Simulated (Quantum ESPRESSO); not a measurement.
**CdS (Greenockite): band edges against volume**

How do the gap and the masses of CdS (Greenockite) follow its volume? The cell was relaxed beforehand at this level; its volume lies 3.6 % over that of the starting entry.

Calculated with Quantum ESPRESSO 7.5; DFT PBE, scalar-relativistic, plane waves, PseudoDojo norm-conserving pseudopotentials, table sr-pbe-0.4.1-standard.

The database entry behind the starting cell differs from later determinations by our own check (about 0.35 % long), so it need not match the best structure at ambient conditions.

## (1) Starting point

Symmetry: P6_3mc, No. 186, hexagonal system. The conventional cell has a = 4.197 Å, b = 4.197 Å, c = 6.827 Å, α = 90.00°, β = 90.00°, γ = 120.00°. Cd has 4 S at 2.57 Å nearest. S has 4 Cd at 2.57 Å nearest. Farther neighbours and most contacts between anions are not listed.

## (2) Ground state

The ground state of the cell from which the strained cells are made.

The input, scf.in:

```
&control
   calculation = 'scf'
   prefix = 'x'
   outdir = './tmp'
   pseudo_dir = './pseudo'
   tprnfor = .true.
   tstress = .true.
/
&system
   ibrav = 0
   nat = 4
   ntyp = 2
   ecutwfc = 102.0
   occupations = 'fixed'
   nbnd = 28
/
&electrons
   conv_thr = 1.0d-12
   mixing_beta = 0.7
   electron_maxstep = 100
/
ATOMIC_SPECIES
 Cd    112.4140  Cd.upf
 S      32.0600  S.upf
CELL_PARAMETERS angstrom
     4.196747208    0.000000000    0.000000000
    -2.098373604    3.634489696    0.000000000
     0.000000000    0.000000000    6.826562030
ATOMIC_POSITIONS crystal
 Cd     0.333333333   0.666666667  -0.000809978
 Cd     0.666666667   0.333333333   0.499190022
 S      0.333333333   0.666666667   0.375809978
 S      0.666666667   0.333333333   0.875809978
K_POINTS automatic
 6 6 4 0 0 0
```

The run is started by

```bash
$ OMP_NUM_THREADS=1 mpirun -n 4 pw.x -nk 4 -in scf.in > scf.out
```

What it wrote:

```text
Program PWSCF v.7.5

     This program is part of the open-source Quantum ESPRESSO suite
     for quantum simulation of materials; please cite
         "P. Giannozzi et al., J. Phys.:Condens. Matter 21 395502 (2009);
         "P. Giannozzi et al., J. Phys.:Condens. Matter 29 465901 (2017);
         "P. Giannozzi et al., J. Chem. Phys. 152 154105 (2020);
     in publications or presentations arising from this work. More details at

     Message from routine setup:
[...]
Total force =     0.000038     Total SCF correction =     0.000001

     Computing stress (Cartesian axis) and pressure

          total   stress  (Ry/bohr**3)                   (kbar)     P=        0.41
   0.00000260  -0.00000000   0.00000000            0.38       -0.00        0.00
  -0.00000000   0.00000260   0.00000000           -0.00        0.38        0.00
   0.00000000   0.00000000   0.00000318            0.00        0.00        0.47

     Writing all to output data dir ./tmp/x.save/ :
     XML data file, charge density, pseudopotentials, collected wavefunctions

   JOB DONE.
[key lines of the parts left out:]
!    total energy              =    -745.67252016 Ry
convergence has been achieved in  11 iterations
```

Elapsed: 43 s, on 4 MPI ranks of Arm Neoverse V2, shared host; peak memory 0.18 GiB.

Numbers from this step:

```yaml
free_energy: -10145.3915 eV
energy_per_atom: -2536.3479 eV
volume_per_atom: 26.03 Å³
pressure: 0.041 GPa
gap_on_the_ground_state_mesh: 1.112 eV
```

At this level the gap is 1.11 eV on the k-mesh of the self-consistent run, which can miss the band edges.

## (3) Cell, V/V0 = 1

Only what the input leaves free is relaxed, among it some of the cell's degrees of freedom.

The unstrained member of the series.

relax.in, as its differences from scf.in of step 2:

```diff
@@ -1,3 +1,3 @@
 &control
-   calculation = 'scf'
+   calculation = 'vc-relax'
    prefix = 'x'
@@ -7,2 +7,5 @@
    tstress = .true.
+   forc_conv_thr = 1.5d-04
+   etot_conv_thr = 1.0d-06
+   nstep = 40
 /
@@ -13,9 +16,16 @@
    ecutwfc = 102.0
-   occupations = 'fixed'
-   nbnd = 28
+   occupations = 'smearing'
+   smearing = 'gaussian'
+   degauss = 0.001
 /
 &electrons
-   conv_thr = 1.0d-12
+   conv_thr = 1.0d-10
    mixing_beta = 0.7
    electron_maxstep = 100
+/
+&ions
+/
+&cell
+   press_conv_thr = 0.1
+   cell_dofree = 'shape'
 /
```

The run is started by

```bash
$ OMP_NUM_THREADS=1 mpirun -n 4 pw.x -nk 4 -in relax.in > relax.out
```

What it wrote:

```text
[banner, memory and clock lines left out]
Program PWSCF v.7.5

     Message from routine setup:
     using ibrav=0 with symmetry is DISCOURAGED, use correct ibrav instead

     G-vector sticks info

     bravais-lattice index     =            0
     lattice parameter (alat)  =       7.9307  a.u.
     unit-cell volume          =     702.6756 (a.u.)^3
     number of atoms/cell      =            4
     number of atomic types    =            2
[...]
SCF correction compared to forces is large: reduce conv_thr to get better values

     Computing stress (Cartesian axis) and pressure

          total   stress  (Ry/bohr**3)                   (kbar)     P=        0.40
   0.00000255  -0.00000000   0.00000000            0.37       -0.00        0.00
  -0.00000000   0.00000255   0.00000000           -0.00        0.37        0.00
  -0.00000000  -0.00000000   0.00000313           -0.00       -0.00        0.46

     XML data file, charge density, pseudopotentials, collected wavefunctions
[key lines of the parts left out:]
!    total energy              =    -745.67252023 Ry
the Fermi energy is     6.5425 ev
convergence has been achieved in   9 iterations
```

Run time: 83 s. Hardware: 4 MPI ranks; peak memory 0.19 GiB; 5.5 min of CPU time.

Little changed from the start: no atom moved by 0.005 Å and no cell edge by 0.1 %.

The pressure is 0.04 GPa.

## (4) Band edges, V/V0 = 1

The curvature is taken from levels at small steps around each extremum, in 13 directions and at two step lengths.

The input, bands.in:

```
&control
  verbosity = 'high'
   calculation = 'bands'
   prefix = 'x'
   outdir = './tmp'
   pseudo_dir = './pseudo'
/
&system
  nbnd = 36
   ibrav = 0
   nat = 4
   ntyp = 2
   ecutwfc = 102.0
   occupations = 'smearing'
   smearing = 'gaussian'
   degauss = 0.001
/
&electrons
  diago_full_acc = .true.
  diago_thr_init = 1.0d-9
   conv_thr = 1.0d-10
   mixing_beta = 0.7
   electron_maxstep = 100
/
ATOMIC_SPECIES
 Cd    112.4140  Cd.upf
 S      32.0600  S.upf
CELL_PARAMETERS angstrom
     4.196747208    0.000000000    0.000000000
    -2.098373604    3.634489696    0.000000000
     0.000000000    0.000000000    6.826562030
ATOMIC_POSITIONS crystal
 Cd     0.333333333   0.666666667  -0.000809978
 Cd     0.666666667   0.333333333   0.499190022
 S      0.333333333   0.666666667   0.375809978
 S      0.666666667   0.333333333   0.875809978
K_POINTS crystal
 106
   0.000000000  0.000000000  0.000000000 1
   0.005343465 -0.002671732  0.000000000 1
   0.000000000  0.004627576  0.000000000 1
   0.000000000  0.000000000  0.008691849 1
   0.003778400  0.001382990  0.000000000 1
   0.003778400 -0.005161390  0.000000000 1
   0.003778400 -0.001889200  0.006146065 1
   0.003778400 -0.001889200 -0.006146065 1
      [... 98 more points cut here ...]
```

The run is started by

```bash
$ OMP_NUM_THREADS=1 mpirun -n 4 pw.x -nk 4 -in bands.in > bands.out
```

What it wrote:

```text
[banner, memory and clock lines left out]
Program PWSCF v.7.5

     Atomic positions and unit cell read from directory:
     ./tmp/x.save/

     Message from routine setup:
     using ibrav=0 with symmetry is DISCOURAGED, use correct ibrav instead

     G-vector sticks info

     bravais-lattice index     =            0
     lattice parameter (alat)  =       7.9307  a.u.
     unit-cell volume          =     702.6756 (a.u.)^3
     number of atoms/cell      =            4
     number of atomic types    =            2
     number of electrons       =        52.00
[...]
13.8421  13.8559  16.1402  16.1423

          k = 0.0000 0.0053 0.0000 ( 12277 PWs)   bands (ev):

[...]
13.8421  13.8559  16.1402  16.1423

          k = 0.0000 0.0000 0.0053 ( 12281 PWs)   bands (ev):

[...]
13.8413  13.8541  16.1434  16.1434

     [... levels at further points cut ...]
          k = 0.0116-0.0116-0.0116 ( 12274 PWs)   bands (ev):

[...]
-0.8584  -0.7791  -0.7787  -0.4711   2.2258   5.6135   5.6199   6.2620
     6.3005   6.3130   7.4544   9.0588  12.7784  12.7905  13.0833  13.8249
    13.8440  13.8578  16.1219  16.1408

     XML data file, pseudopotentials, collected wavefunctions
```

Run time: 1.7 min. Hardware: 4 MPI ranks; peak memory 0.12 GiB.

Principal masses from central differences at 0.008 and 0.03 1/Å; none where several bands meet, where no mass tensor could be fitted or where the gap at the point is too small for a parabola; 0.04 and 0.08 1/Å away from Γ, extrapolated to zero step, since the plane-wave count jumps with k. Band extrema:

```csv
band,point,k1,k2,k3,valleys in the zone,degeneracy,E - E_VBM (eV),direct gap there (eV),m1 (m_e),m2 (m_e),m3 (m_e),DOS mass of one valley (m_e),conductivity mass (m_e),non-parabolicity (1/eV)
conduction,Γ,0,0,0,1,1,1.112,1.112,0.118,0.126,0.126,0.124,0.123,0.85
valence,Γ,0,0,0,1,2,0,1.112,-,-,-,-,-,-
```

The gap is 1.112 eV.

## (5) Cell, V/V0 = 0.98

The volume is imposed; shape and ions relax where symmetry leaves them free.

The cell differs from the one that the last finished run ended in (a 4.197 → 4.169 Å, b 4.197 → 4.169 Å, c 6.827 → 6.781 Å).

relax.in, as its differences from that of step 3:

```diff
@@ -35,5 +35,5 @@
 CELL_PARAMETERS angstrom
-     4.196747208    0.000000000    0.000000000
-    -2.098373604    3.634489696    0.000000000
-     0.000000000    0.000000000    6.826562030
+     4.168580271    0.000000000    0.000000000
+    -2.084290135    3.610096412    0.000000000
+     0.000000000    0.000000000    6.780744797
 ATOMIC_POSITIONS crystal
```

The run is started by

```bash
$ OMP_NUM_THREADS=1 mpirun -n 4 pw.x -nk 4 -in relax.in > relax.out
```

What it wrote:

```text
[banner, memory and clock lines left out]
Program PWSCF v.7.5

     Message from routine setup:
     using ibrav=0 with symmetry is DISCOURAGED, use correct ibrav instead

     G-vector sticks info

     bravais-lattice index     =            0
     lattice parameter (alat)  =       7.8775  a.u.
     unit-cell volume          =     688.6221 (a.u.)^3
     number of atoms/cell      =            4
     number of atomic types    =            2
[...]
SCF correction compared to forces is large: reduce conv_thr to get better values

     Computing stress (Cartesian axis) and pressure

          total   stress  (Ry/bohr**3)                   (kbar)     P=       11.71
   0.00007949  -0.00000000   0.00000000           11.69       -0.00        0.00
  -0.00000000   0.00007949   0.00000000           -0.00       11.69        0.00
   0.00000000   0.00000000   0.00007993            0.00        0.00       11.76

     XML data file, charge density, pseudopotentials, collected wavefunctions
[key lines of the parts left out:]
!    total energy              =    -745.67191373 Ry
the Fermi energy is     6.8658 ev
convergence has been achieved in   9 iterations
```

Wall time 82 s (4 MPI ranks); peak memory 0.18 GiB.

Little changed from the start: no atom moved by 0.005 Å and no cell edge by 0.1 %.

The pressure is 1.17 GPa.

## (6) Band edges, V/V0 = 0.98

The input, bands.in:

```
&control
  verbosity = 'high'
   calculation = 'bands'
   prefix = 'x'
   outdir = './tmp'
   pseudo_dir = './pseudo'
/
&system
  nbnd = 36
   ibrav = 0
   nat = 4
   ntyp = 2
   ecutwfc = 102.0
   occupations = 'smearing'
   smearing = 'gaussian'
   degauss = 0.001
/
&electrons
  diago_full_acc = .true.
  diago_thr_init = 1.0d-9
   conv_thr = 1.0d-10
   mixing_beta = 0.7
   electron_maxstep = 100
/
ATOMIC_SPECIES
 Cd    112.4140  Cd.upf
 S      32.0600  S.upf
CELL_PARAMETERS angstrom
     4.168580271    0.000000000    0.000000000
    -2.084290135    3.610096412    0.000000000
     0.000000000    0.000000000    6.780744797
ATOMIC_POSITIONS crystal
 Cd     0.333333333   0.666666667  -0.000809978
 Cd     0.666666667   0.333333333   0.499190022
 S      0.333333333   0.666666667   0.375809978
 S      0.666666667   0.333333333   0.875809978
K_POINTS crystal
 106
   0.000000000  0.000000000  0.000000000 1
   0.005307601 -0.002653801  0.000000000 1
   0.000000000  0.004596518  0.000000000 1
   0.000000000  0.000000000  0.008633512 1
   0.003753041  0.001373708  0.000000000 1
   0.003753041 -0.005126749  0.000000000 1
   0.003753041 -0.001876520  0.006104815 1
   0.003753041 -0.001876520 -0.006104815 1
      [... 98 more points cut here ...]
```

The run is started by

```bash
$ OMP_NUM_THREADS=1 mpirun -n 4 pw.x -nk 4 -in bands.in > bands.out
```

What it wrote:

```text
[banner, memory and clock lines left out]
Program PWSCF v.7.5

     Atomic positions and unit cell read from directory:
     ./tmp/x.save/

     Message from routine setup:
     using ibrav=0 with symmetry is DISCOURAGED, use correct ibrav instead

     G-vector sticks info

     bravais-lattice index     =            0
     lattice parameter (alat)  =       7.8775  a.u.
     unit-cell volume          =     688.6221 (a.u.)^3
     number of atoms/cell      =            4
     number of atomic types    =            2
     number of electrons       =        52.00
[...]
14.1341  14.2004  16.4280  16.4301

          k = 0.0000 0.0053 0.0000 ( 11981 PWs)   bands (ev):

[...]
14.1341  14.2004  16.4280  16.4301

          k = 0.0000 0.0000 0.0053 ( 11981 PWs)   bands (ev):

[...]
14.1332  14.1996  16.4312  16.4312

     [... levels at further points cut ...]
          k = 0.0115-0.0115-0.0115 ( 11991 PWs)   bands (ev):

[...]
-0.6246  -0.5402  -0.5398  -0.2176   2.3832   5.8601   5.8666   6.5331
     6.5738   6.5864   7.7750   9.3613  13.0525  13.0645  13.3589  14.1228
    14.1360  14.1970  16.4099  16.4285

     XML data file, pseudopotentials, collected wavefunctions
```

It took 1.7 min on 4 MPI ranks; peak memory 0.13 GiB.

Principal masses from central differences at 0.008 and 0.03 1/Å; none where several bands meet, where no mass tensor could be fitted or where the gap at the point is too small for a parabola; 0.04 and 0.08 1/Å away from Γ, extrapolated to zero step, since the plane-wave count jumps with k. Band extrema:

```csv
band,point,k1,k2,k3,valleys in the zone,degeneracy,E - E_VBM (eV),direct gap there (eV),m1 (m_e),m2 (m_e),m3 (m_e),DOS mass of one valley (m_e),conductivity mass (m_e),non-parabolicity (1/eV)
conduction,Γ,0,0,0,1,1,1.16,1.16,0.121,0.13,0.13,0.127,0.127,-
valence,Γ,0,0,0,1,2,0,1.16,-,-,-,-,-,-
```

The gap is 1.160 eV, +48 meV against the first member of the series.

## (7) Cell, V/V0 = 1.02

The cell differs from the one that the last finished run ended in (a 4.169 → 4.225 Å, b 4.169 → 4.225 Å, c 6.781 → 6.872 Å).

relax.in, as its differences from that of step 5:

```diff
@@ -35,5 +35,5 @@
 CELL_PARAMETERS angstrom
-     4.168580271    0.000000000    0.000000000
-    -2.084290135    3.610096412    0.000000000
-     0.000000000    0.000000000    6.780744797
+     4.224541046    0.000000000    0.000000000
+    -2.112270523    3.658559865    0.000000000
+     0.000000000    0.000000000    6.871772368
 ATOMIC_POSITIONS crystal
```

The run is started by

```bash
$ OMP_NUM_THREADS=1 mpirun -n 4 pw.x -nk 4 -in relax.in > relax.out
```

What it wrote:

```text
[banner, memory and clock lines left out]
Program PWSCF v.7.5

     Message from routine setup:
     using ibrav=0 with symmetry is DISCOURAGED, use correct ibrav instead

     G-vector sticks info

     bravais-lattice index     =            0
     lattice parameter (alat)  =       7.9832  a.u.
     unit-cell volume          =     716.7291 (a.u.)^3
     number of atoms/cell      =            4
     number of atomic types    =            2
[...]
SCF correction compared to forces is large: reduce conv_thr to get better values

     Computing stress (Cartesian axis) and pressure

          total   stress  (Ry/bohr**3)                   (kbar)     P=       -9.72
  -0.00006633   0.00000000  -0.00000000           -9.76        0.00       -0.00
  -0.00000000  -0.00006633  -0.00000000           -0.00       -9.76       -0.00
  -0.00000000  -0.00000000  -0.00006558           -0.00       -0.00       -9.65

     XML data file, charge density, pseudopotentials, collected wavefunctions
[key lines of the parts left out:]
!    total energy              =    -745.67210186 Ry
the Fermi energy is     6.2324 ev
convergence has been achieved in   9 iterations
```

Elapsed: 87 s, on 4 MPI ranks; peak memory 0.19 GiB; 5.8 min of CPU time.

Little changed from the start: no atom moved by 0.005 Å and no cell edge by 0.1 %.

The pressure is -0.97 GPa.

## (8) Band edges, V/V0 = 1.02

The input, bands.in:

```
&control
  verbosity = 'high'
   calculation = 'bands'
   prefix = 'x'
   outdir = './tmp'
   pseudo_dir = './pseudo'
/
&system
  nbnd = 36
   ibrav = 0
   nat = 4
   ntyp = 2
   ecutwfc = 102.0
   occupations = 'smearing'
   smearing = 'gaussian'
   degauss = 0.001
/
&electrons
  diago_full_acc = .true.
  diago_thr_init = 1.0d-9
   conv_thr = 1.0d-10
   mixing_beta = 0.7
   electron_maxstep = 100
/
ATOMIC_SPECIES
 Cd    112.4140  Cd.upf
 S      32.0600  S.upf
CELL_PARAMETERS angstrom
     4.224541046    0.000000000    0.000000000
    -2.112270523    3.658559865    0.000000000
     0.000000000    0.000000000    6.871772368
ATOMIC_POSITIONS crystal
 Cd     0.333333333   0.666666667  -0.000809978
 Cd     0.666666667   0.333333333   0.499190022
 S      0.333333333   0.666666667   0.375809978
 S      0.666666667   0.333333333   0.875809978
K_POINTS crystal
 106
   0.000000000  0.000000000  0.000000000 1
   0.005378853 -0.002689426  0.000000000 1
   0.000000000  0.004658223  0.000000000 1
   0.000000000  0.000000000  0.008749412 1
   0.003803423  0.001392150  0.000000000 1
   0.003803423 -0.005195573  0.000000000 1
   0.003803423 -0.001901712  0.006186769 1
   0.003803423 -0.001901712 -0.006186769 1
      [... 98 more points cut here ...]
```

The run is started by

```bash
$ OMP_NUM_THREADS=1 mpirun -n 4 pw.x -nk 4 -in bands.in > bands.out
```

What it wrote:

```text
[banner, memory and clock lines left out]
Program PWSCF v.7.5

     Atomic positions and unit cell read from directory:
     ./tmp/x.save/

     Message from routine setup:
     using ibrav=0 with symmetry is DISCOURAGED, use correct ibrav instead

     G-vector sticks info

     bravais-lattice index     =            0
     lattice parameter (alat)  =       7.9832  a.u.
     unit-cell volume          =     716.7291 (a.u.)^3
     number of atoms/cell      =            4
     number of atomic types    =            2
     number of electrons       =        52.00
[...]
13.5599  13.5605  15.8635  15.8656

          k = 0.0000 0.0054 0.0000 ( 12457 PWs)   bands (ev):

[...]
13.5599  13.5605  15.8635  15.8656

          k = 0.0000 0.0000 0.0054 ( 12455 PWs)   bands (ev):

[...]
13.5597  13.5597  15.8666  15.8666

     [... levels at further points cut ...]
          k = 0.0116-0.0116-0.0116 ( 12453 PWs)   bands (ev):

[...]
-1.0850  -1.0103  -1.0100  -0.7162   2.0748   5.3776   5.3839   6.0026
     6.0393   6.0516   7.1464   8.7676  12.5145  12.5264  12.8175  13.5108
    13.5575  13.5624  15.8450  15.8641

     XML data file, pseudopotentials, collected wavefunctions
```

It took 1.7 min on 4 MPI ranks; peak memory 0.13 GiB; 6.8 min of CPU time.

Principal masses from central differences at 0.008 and 0.03 1/Å; none where several bands meet, where no mass tensor could be fitted or where the gap at the point is too small for a parabola; 0.04 and 0.08 1/Å away from Γ, extrapolated to zero step, since the plane-wave count jumps with k. Band extrema:

```csv
band,point,k1,k2,k3,valleys in the zone,degeneracy,E - E_VBM (eV),direct gap there (eV),m1 (m_e),m2 (m_e),m3 (m_e),DOS mass of one valley (m_e),conductivity mass (m_e),non-parabolicity (1/eV)
conduction,Γ,0,0,0,1,1,1.065,1.065,0.115,0.123,0.123,0.12,0.12,0.88
valence,Γ,0,0,0,1,2,0,1.065,-,-,-,-,-,-
```

The gap is 1.065 eV, -47 meV against the first member of the series.

## (9) Cell, V/V0 = 0.96

The cell differs from the one that the last finished run ended in (a 4.225 → 4.140 Å, b 4.225 → 4.140 Å, c 6.872 → 6.734 Å).

relax.in, as its differences from that of step 7:

```diff
@@ -35,5 +35,5 @@
 CELL_PARAMETERS angstrom
-     4.224541046    0.000000000    0.000000000
-    -2.112270523    3.658559865    0.000000000
-     0.000000000    0.000000000    6.871772368
+     4.140027455    0.000000000    0.000000000
+    -2.070013727    3.585368948    0.000000000
+     0.000000000    0.000000000    6.734299882
 ATOMIC_POSITIONS crystal
```

The run is started by

```bash
$ OMP_NUM_THREADS=1 mpirun -n 4 pw.x -nk 4 -in relax.in > relax.out
```

What it wrote:

```text
[banner, memory and clock lines left out]
Program PWSCF v.7.5

     Message from routine setup:
     using ibrav=0 with symmetry is DISCOURAGED, use correct ibrav instead

     G-vector sticks info

     bravais-lattice index     =            0
     lattice parameter (alat)  =       7.8235  a.u.
     unit-cell volume          =     674.5686 (a.u.)^3
     number of atoms/cell      =            4
     number of atomic types    =            2
[...]
Total force =     0.000163     Total SCF correction =     0.000008

     Computing stress (Cartesian axis) and pressure

          total   stress  (Ry/bohr**3)                   (kbar)     P=       24.37
   0.00016557  -0.00000000   0.00000000           24.36       -0.00        0.00
  -0.00000000   0.00016557   0.00000000           -0.00       24.36        0.00
   0.00000000   0.00000000   0.00016586            0.00        0.00       24.40

     XML data file, charge density, pseudopotentials, collected wavefunctions
[key lines of the parts left out:]
!    total energy              =    -745.67016384 Ry
the Fermi energy is     7.2031 ev
convergence has been achieved in   9 iterations
```

Wall time 82 s (4 MPI ranks); peak memory 0.18 GiB; 5.4 min of CPU time.

Little changed from the start: no atom moved by 0.005 Å and no cell edge by 0.1 %.

The pressure is 2.44 GPa.

(Continued in part 2 of 3.)

[Launcher and loader lines and one remark on files are left out of these logs.]

[Logs are printed without paths, hosts, clocks, repeated set-up lines and the standing remarks that a program may print on its own settings, such as how far it seeks lower states.]

[Hosts, paths, dates, database ids (printed as entryN), source tags and the programs' standing remarks are cut or masked in the printed files.]
